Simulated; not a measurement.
# Charge state −2 of V_Sn in SnO2 (P4_2/mnm), part 2 of 2

Aim: the structure, spin and electronic states of V_Sn in SnO2 (P4_2/mnm) with charge −2. The model is a cell of 72 host atoms with 1 Sn taken out.

Plane-wave PAW DFT, PBEsol; relaxation and single points of a defect supercell at fixed charge in a uniform background.

So far: Starting point; Relaxation, PBEsol.

## Step 3: Single point

Level of this step: plane-wave PAW DFT, PBEsol; single point of a charged defect supercell on the structure relaxed with PBEsol; PAW set soft_1.

The relaxed structure is kept and the sampling changed to a 2×2×2 shifted mesh. This run also reports how far each state near the gap is spread, and the spin density at the nuclei.

The sampling is now a 2×2×2 shifted mesh.

File qm2_M2.point/input.yaml:

```yaml
crystal:
  checkpoint: "../qm2_M2.relax.run"
  host: checkpoint
total_charge: -2
basis:
  ecutwfc: 420
  xc_grid: 2
hamiltonian:
  xc: pbesol
  pseudopotentials: { kind: paw, paw: { folder: soft_1 }, xc_functional: pbe }
kpoints:
  mp_grid: { grid: [2, 2, 2], shift: [0.5, 0.5, 0.5] }
magnetization:
  spin_polarized: true
  initial_magnetization: 2
  spin_locking: { lock_magnetization: hard }
scf:
  occupations: { method: fermi_dirac, width: 0.01 }
  max_iter: 80
output:
  forces: true
  eigenvalues: true
  charged_corrections:
    epsilon: [4.6, 4.6, 4.91]
    static_epsilon: [13.48, 13.48, 10.41]
    defect_position: [0.5, 0.5, 0.666667]
  eigenstates: { localisation: true }
  populations: true
  efg: {}
  band_densities: [{ bands: [v1, v1] }, { bands: [c1, c1] }]
  write_density: true
  write_potential: true
  volumetric_format: npy
checkpoint:
  read: "../qm2_M2.relax.run"
  write: "../qm2_M2.point.run"
  compress: false
  write_wavefunctions: false
  write_every: 100000
```

Run with:

```sh
> dft run input.yaml --threads 4 --pin off --max-ram 15073MiB --backend cpu --events-out ev --progress --plain --runs-dir out
```

Numbers of over 12 decimals in the logs are rounded to 6 here.

Log:

```text
[...]
crystal.checkpoint: the structure is that of <dir>, a `relax` run, at its step 8: its result, under pbesol at a charge of -2 e; 71 atoms read, 0 with a starting moment; crystal.structure_sha256 for this input is
Sn: output.efg is read without spin–orbit coupling, which moves field gradients at and beside such atoms by some per cent and up to a factor of two; PAW files take it under magnetization.noncollinear and magnetization.spin_orbit
[...]
Crystal: 71 atoms, lattice volume = 876.309 Å³
Basis set: ecut = 420 eV, 17113 PW (Γ), exchange–correlation on 128×128×144 points (8 copies of the dense FFT grid, shifted against one another)
Bands: 378, of which v1, the nominal top of the filled ones, is band 306 counted from 1 (305 counted from 0)
Symmetry: 1 space group operations
[...]
k-points: 4 of 8 (time reversal used)
[...]
Stability of the state it starts from, as read at its close in the collinear treatment: not read negative (Ritz values of 1 − χ₀K, real part plus size of imaginary part, from 0.79 to 0.91, by its mixing steps under no symmetry); [...]
Starting moments: Σ|m| = 2 μB on 71 of 71 sites; this step starts from the density that it was given
[...]
iter 1 solved again at ethr=8.30e-7 eV; its pass at ethr=3.10e-3 eV (dr2=5.08e-3 eV) is discarded
[...]
SCF iter  17: F=-163739.023736 eV  HF=-163739.023736 eV  |F-HF|=4.42e-9  |Δ(HF+E_count)|=   3.67e-9  Δρ=5.99e-7 (↑1.92e-7 ↓5.99e-7)  dr2=6.12e-9  dr2_m=6.71e-10  M=2.000 μB ∫|m|=2.194 μB  ethr=5.09e-12  ⟨swp⟩=8.0  Hψ=15320  notcnv=0
SCF 1 converged in 17 iterations: F = -163739.023736 eV  dr2 = 6.12e-9
[...]
SCF converged after 17 iterations
[...]
Magnetization: 2.0000 μB (307.0000 up, 305.0000 down)
Absolute magnetization: 2.1984 μB (∫|ρ↑−ρ↓|, with the PAW one-centre terms)
[...]
Per-site moments (μB) at R_I (Å): [(-0.000419193, 0.847196), (-8.582094565863799e-5, 0.851927), (0.00212274, 0.853327), [... 68 left out ...]
Free energy (F): -163739.023736 eV
[...]
Internal energy: -163739.022895 eV  (E = F + TS)
E sigma→0 (E₀):  -163739.023316 eV
Entropy (-TS):   -0.000841 eV (-0.012 meV/atom)
Fermi energy:    8.709502 (↑ 9.641734, ↓ 8.709502) eV
[...]
--- Forces (eV/Å), atoms counted from 1 ---
  atom   1  Sn    -0.00114520    -0.00014417    -0.03076052
  atom   2  Sn     0.00150763     0.00063628     0.01224798
  [... 10 atoms left out ...]
  atom  13  Sn     0.00665903     0.00098307     0.02197408
  [... 4 atoms left out ...]
  atom  18  O     -0.00677717    -0.00095984    -0.00286762
  [... 9 atoms left out ...]
  atom  28  O     -0.03514473    -0.03811881     0.00551083
  [... 4 atoms left out ...]
  atom  33  O      0.00325372     0.00206206    -0.00421661
  atom  34  O      0.03548319     0.03112137    -0.00636567
  [... 12 atoms left out ...]
  atom  47  O     -0.03723816    -0.03190338     0.00534243
  [... 5 atoms left out ...]
  atom  53  O      0.03548496     0.03526330    -0.00530761
  [... 2 atoms left out ...]
  atom  56  Sn    -0.02395710    -0.02349506     0.00102561
  [... 5 atoms left out ...]
  atom  62  Sn     0.02354051     0.02289863    -0.00466475
  [... 5 atoms left out ...]
  atom  68  O      0.00260029     0.00320313     0.00319815
  [... 3 atoms left out ...]
  max |Σ_I F_I| component: 1.16e-5 eV/Å
--- PAW observables at the nuclei: V_zz in 10²¹ V/m², potentials from the cell's mean, atoms counted from 1 ---
  [... 24 lines on atoms farther from the defect left out ...]
  atom  13  Sn V_zz =    -8.842496   η = 0.5191   by run symmetry: allowed
            electrostatic potential = -8173.811732 V   contact ρ = 1309574.870033 e/Å³   contact ρ_s (e/Å³): all electrons -0.745334, valence -0.734314
  [... 8 lines on atoms farther from the defect left out ...]
  atom  18  O  V_zz =    +4.661392   η = 0.6799   by run symmetry: allowed
[...]
atom  28  O  V_zz =    +7.711480   η = 0.6385   by run symmetry: allowed
[...]
atom  33  O  V_zz =   -10.844503   η = 0.1752   by run symmetry: allowed
[...]
atom  34  O  V_zz =    +7.708453   η = 0.6409   by run symmetry: allowed
[...]
atom  47  O  V_zz =    +7.710064   η = 0.6394   by run symmetry: allowed
[...]
atom  53  O  V_zz =    +7.703251   η = 0.6402   by run symmetry: allowed
[...]
atom  56  Sn V_zz =    +5.576667   η = 0.1157   by run symmetry: allowed
[...]
atom  62  Sn V_zz =    +5.581323   η = 0.1095   by run symmetry: allowed
[...]
atom  68  O  V_zz =    +4.673026   η = 0.6752   by run symmetry: allowed
[...]
F Makov-Payne    = n/a  (the rows are of the electrons' constant alone; dft place-levels tells what screens the charge)
[...]
--- Band table (eV; the first three rows and the last of 8) ---
[...]
[... further k-points left out ...]
--- Löwdin populations: 71 sites ---
  site symbol       q [e]    m [muB]
     0     Sn     12.3055    -0.0016
     1     Sn     12.3088    -0.0006
  [... 10 atoms left out ...]
    12     Sn     12.3106    -0.0086
  [... 4 atoms left out ...]
    17      O      6.6631     0.3009
  [... 9 atoms left out ...]
    27      O      6.7055     0.2931
  [... 4 atoms left out ...]
    32      O      6.8015     0.0035
    33      O      6.7053     0.2936
  [... 12 atoms left out ...]
    46      O      6.7053     0.2935
  [... 5 atoms left out ...]
    52      O      6.7052     0.2938
  [... 2 atoms left out ...]
    55     Sn     12.2975    -0.0165
  [... 5 atoms left out ...]
    61     Sn     12.2975    -0.0165
  [... 5 atoms left out ...]
    67      O      6.6632     0.3004
  [... 3 atoms left out ...]
  spilling = 0.005039 (of n_electrons = 612.000000)
--- Band densities, each state counted as filled ---
  window                                       electrons  max residual (eV)  cut levels
  bands: [v1, v1]                    1.000000 + 1.000000             2.0e-6           0
  bands: [c1, c1]                    1.000000 + 1.000000             5.2e-5           0
```

It took 5.2 min on 4 threads of Arm Neoverse V2, shared host; peak memory 6.1 GiB; 20 min of CPU time.

Under PBEsol at a 2×2×2 shifted mesh the largest force component on this structure is 0.04 eV/Å.

From eigenstates.tsv, first k-point; energies on the run's zero. The participation number counts the atoms that a state is spread over, of 71; bands count from 0.

```
spin  band  energy (eV)  occupation  participation  largest share on  share
down   299        8.393        1.00           15.1               O18   0.16
down   300        8.445        1.00            8.6               O34   0.17
down   301        8.491        1.00           11.4               O68   0.13
down   302        8.616        1.00           11.8               O28   0.13
down   303        8.620        1.00            9.1               O47   0.16
down   304        8.649        1.00            9.4               O34   0.16
down   305        8.770        0.00            9.3               O18   0.16
down   306        8.843        0.00           10.6               O28   0.13
down   307       10.828        0.00           68.4               O18   0.02
down   308       12.190        0.00           48.3              Sn20   0.04
down   309       12.371        0.00           52.1              Sn14   0.04
  up   301        8.219        1.00           12.4               O18   0.17
  up   302        8.235        1.00           15.8               O34   0.11
  up   303        8.290        1.00           11.4               O53   0.14
  up   304        8.320        1.00            8.8               O47   0.17
  up   305        8.322        1.00           14.9               O68   0.11
  up   306        8.485        1.00           30.4               O28   0.07
  up   307       10.793        0.00           68.6               O18   0.02
  up   308       12.156        0.00           48.3              Sn20   0.04
  up   309       12.340        0.00           52.8              Sn14   0.04
  up   310       12.455        0.00           57.8               Sn7   0.04
  up   311       12.894        0.00           57.9              Sn19   0.03
```

Under PBEsol at the first k-point of a 2×2×2 shifted mesh, the highest filled state is spin down, spread over 9 of 71 atoms, and the lowest empty one, 0.12 eV above it, is spin down, spread over 9 of 71 atoms.

Valence electrons by atom (Löwdin), nearest atoms first, with the excess over far atoms of the same element, which can also hold differences between inequivalent host sites (the log counts sites from 0):

```
atom  distance from the centre (Å)  electrons  excess
 O18                          2.06      6.663  -0.142
 O68                          2.07      6.663  -0.142
 O34                          2.19      6.705  -0.099
 O28                          2.20      6.705  -0.099
 O53                          2.20      6.705  -0.100
 O47                          2.20      6.705  -0.099
Sn56                          3.16     12.297  -0.007
Sn62                          3.17     12.298  -0.007
```

The largest moments in the atoms' spheres: O18 0.26, O68 0.25, O53 0.25, O34 0.25, O47 0.25, O28 0.25 μB.

Isotropic hyperfine couplings from the contact spin densities (Fermi contact term with core polarisation, no dipolar part), the largest:

```
atom  isotope  distance from the centre (Å)  contact spin density (e/Å³)  A (MHz)
Sn56    119Sn                          3.16                        -1.33    165.6
Sn62    119Sn                          3.17                        -1.33    165.4
Sn13    119Sn                          3.67                       -0.745     92.6
Sn61    119Sn                          3.67                       -0.745     92.5
 Sn7    119Sn                          3.69                       -0.729     90.6
Sn67    119Sn                          3.70                       -0.729     90.5
Sn49    119Sn                          3.72                       -0.649     80.6
Sn31    119Sn                          3.71                       -0.649     80.6
Sn43    119Sn                          3.72                       -0.649     80.6
Sn25    119Sn                          3.71                       -0.648     80.5
```

Spin density in the ab plane at fractional z = 0.667, through the centre, with atoms of Sn and O within 0.45 Å of it.

Ten even steps from '0' (0.00 e/Å³) to '9' (0.53 e/Å³), each cell a mean:
```
000000000000000000000000000
000000000000000000000000000
000000000000000000000000000
000000000000000000000000000
000000000000000000000000000
000000000000000000000000000
000000000000000012000000000
000000000000000049310000000
000000000000000014940000000
000000000000000001310000000
000000000000000000000000000
000000000000000000000000000
000000000000000000000000000
000000001100000000000000000
000000015600000000000000000
000000014762000000000000000
000000000461000000000000000
000000000010000000000000000
000000000000000000000000000
000000000000000000000000000
000000000000000000000000000
000000000000000000000000000
000000000000000000000000000
000000000000000000000000000
```
Columns run along a (9.5 Å), rows up along b (9.5 Å). Atoms in or near the plane, at fractional coordinates: Sn at (0.00, 0.00), O at (0.15, 0.15), O at (0.35, 0.35), Sn at (0.00, 0.50), O at (0.15, 0.66), O at (0.34, 0.85), Sn at (0.50, 0.00), O at (0.66, 0.15), O at (0.85, 0.34), O at (0.65, 0.65), O at (0.85, 0.85).

Electrostatic potential energy in the ab plane at fractional z = 0.667, through the centre, with atoms of Sn and O within 0.45 Å of it. With pseudopotentials it is smooth inside the atoms' cores, unlike the true potential.

Ten even steps from '_' (-29 eV) to '@' (18 eV), each cell a mean:
```
%%==::**%%@@@@@@@@%%##--==%%##::==##%%@@@@@@@@%%++::**
::::++##%%@@@@@@%%****++::::::--**%%%%@@@@@@##****==::
****##%%%%@@@@##::__..**##****##%%%%@@@@@@**..__--****
%%%%%%%%%%%%%%**______++%%%%%%%%%%%%%%%%%%==____..##%%
@@@@@@@@%%%%%%##--..--%%@@@@@@@@@@%%%%%%%%**::..++%%@@
@@@@@@@@%%%%%%%%%%%%%%@@@@@@@@@@@@%%%%%%%%%%%%%%@@@@@@
@@@@%%++--**%%%%%%%%@@@@@@@@@@@@##====##%%%%%%%%@@@@@@
%%%%++____..##%%%%@@@@@@@@@@@@%%--____--%%%%%%%%@@%%%%
####==____..##@@@@@@@@@@@@@@@@%%--____--%%%%%%%%%%%%##
--==**====##@@@@@@@@@@@@@@@@@@@@##====##@@@@@@%%##**--
++::--##%%@@@@@@@@@@@@@@@@@@@@@@@@@@@@@@@@@@%%%%**::--
@@**::**%%@@@@@@@@@@@@@@@@@@@@@@@@@@@@@@@@@@%%##==::%%
%%==::**%%@@@@@@@@@@@@@@@@@@@@@@@@@@@@@@@@@@@@%%++::**
::::++##%%@@@@@@%%##%%@@@@@@@@@@@@@@@@@@@@@@%%##**==::
****##%%%%@@@@%%--__::##@@@@@@@@@@@@@@@@@@##::__--****
%%%%%%%%%%%%%%**______++@@@@@@@@@@@@@@%%%%==____..##%%
@@@@@@@@%%%%%%##--__::##@@@@@@@@@@@@%%%%%%**..__--%%@@
@@@@@@@@%%%%%%%%%%##%%@@@@@@@@@@@@@@%%%%%%%%####%%@@@@
@@@@%%**==**%%%%%%%%@@@@@@@@@@@@%%**++##%%%%%%%%@@@@@@
@@%%**..__..##%%%%%%%%@@%%%%@@%%==____--%%%%%%%%@@@@%%
##%%++____..##%%%%%%%%%%%%######--____::%%@@%%%%%%%%##
--==**==::++%%@@@@%%%%##==----++++::--##@@@@@@%%##**--
++::--##%%@@@@@@@@%%##==::++--::++%%%%@@@@@@@@%%**::--
@@**::**%%@@@@@@@@%%**::++@@@@--==##%%@@@@@@%%##==::%%
```
Columns run along a (9.5 Å; values clipped at the 3rd and 97th percentile), rows up along b (9.5 Å). Atoms in or near the plane, at fractional coordinates: Sn at (0.00, 0.00), O at (0.15, 0.15), O at (0.35, 0.35), Sn at (0.00, 0.50), O at (0.15, 0.66), O at (0.34, 0.85), Sn at (0.50, 0.00), O at (0.66, 0.15), O at (0.85, 0.34), O at (0.65, 0.65), O at (0.85, 0.85).

Valence density in the ab plane at fractional z = 0.667, through the centre, with atoms of Sn and O within 0.45 Å of it. It is the smooth field of the valence electrons, not physical close to the nuclei.

Ten even steps from '0' (0 e/Å³) to '9' (11 e/Å³), each cell a mean:
```
741000000000376200000000026
210000000100121000000000001
000000002421000000000134200
000000003641000000000156300
000000001210000000000023100
000000000000000000000000000
000110000000000001100000000
001452000000000024410000000
001452000000000025510000000
000110000000000001100000000
420000000000000000000000013
951000000000000000000000027
741000000000000000000000026
210000000000000000000000001
000000001420000000000023100
000000003641000000000156300
000000001320000000000023100
000000000000000000000000000
000110000000000001100000000
001352000000000014410000000
001463000000000025520000000
000121000000000012200000000
420000000000243100000000013
951000000001598300000000027
```
Columns run along a (9.5 Å), rows up along b (9.5 Å). Atoms in or near the plane, at fractional coordinates: Sn at (0.00, 0.00), O at (0.15, 0.15), O at (0.35, 0.35), Sn at (0.00, 0.50), O at (0.15, 0.66), O at (0.34, 0.85), Sn at (0.50, 0.00), O at (0.66, 0.15), O at (0.85, 0.34), O at (0.65, 0.65), O at (0.85, 0.85).

## Step 4: Summary of results

| Item | Value |
| --- | --- |
| charge | −2 |
| total moment | 2.00 μB, locked in the input |
| energy gained in the first finished relaxation of this state as set up | 2.41 eV, from the randomly displaced start |
| largest displacement from the ideal sites | 0.14 Å |
| atoms nearest to the centre | O 2.06, O 2.07, O 2.19, O 2.20, O 2.20, O 2.20 Å |
| highest filled state at the first k-point | spin down, spread over 9 of 71 atoms |
| lowest empty state at the first k-point | 0.12 eV above it, spin down, spread over 9 of 71 atoms |
| largest moment in an atom's sphere | 0.26 μB on O18; 5 others come within a tenth of that |
| largest contact hyperfine coupling | 166 MHz (119Sn, Sn56) |

In words: At charge −2 the cell relaxes by 2.41 eV from its start (a figure that depends in part on that start) in its first finished relaxation; after the last one (PBEsol) atoms stand up to 0.14 Å from the ideal sites; at the first k-point the highest filled state is spread over 9 of 71 atoms and the lowest empty one lies 0.12 eV above it. The energy fell by 2.411 eV from the randomly displaced start; against the sites as typed, O28 ends farthest off, by 0.14 Å, once the mean shift is taken out. Limits: PBEsol makes the gap too small and tends to spread out bound carriers; spin–orbit coupling, which can matter with heavy atoms, is left out.

[Logs are printed without paths, hosts, clocks, repeated set-up lines and the standing remarks that a program may print on its own settings, such as how far it seeks lower states.]

[Hosts, paths, dates, database ids (printed as entryN), source tags and the programs' standing remarks are cut or masked in the printed files.]

[A defect's name tells the site on which it was built; relaxed atoms can leave that site.]

[For some hosts the program warned that the k-mesh of the response run may be too coarse for force constants and the static dielectric constant; such warnings are not shown here.]
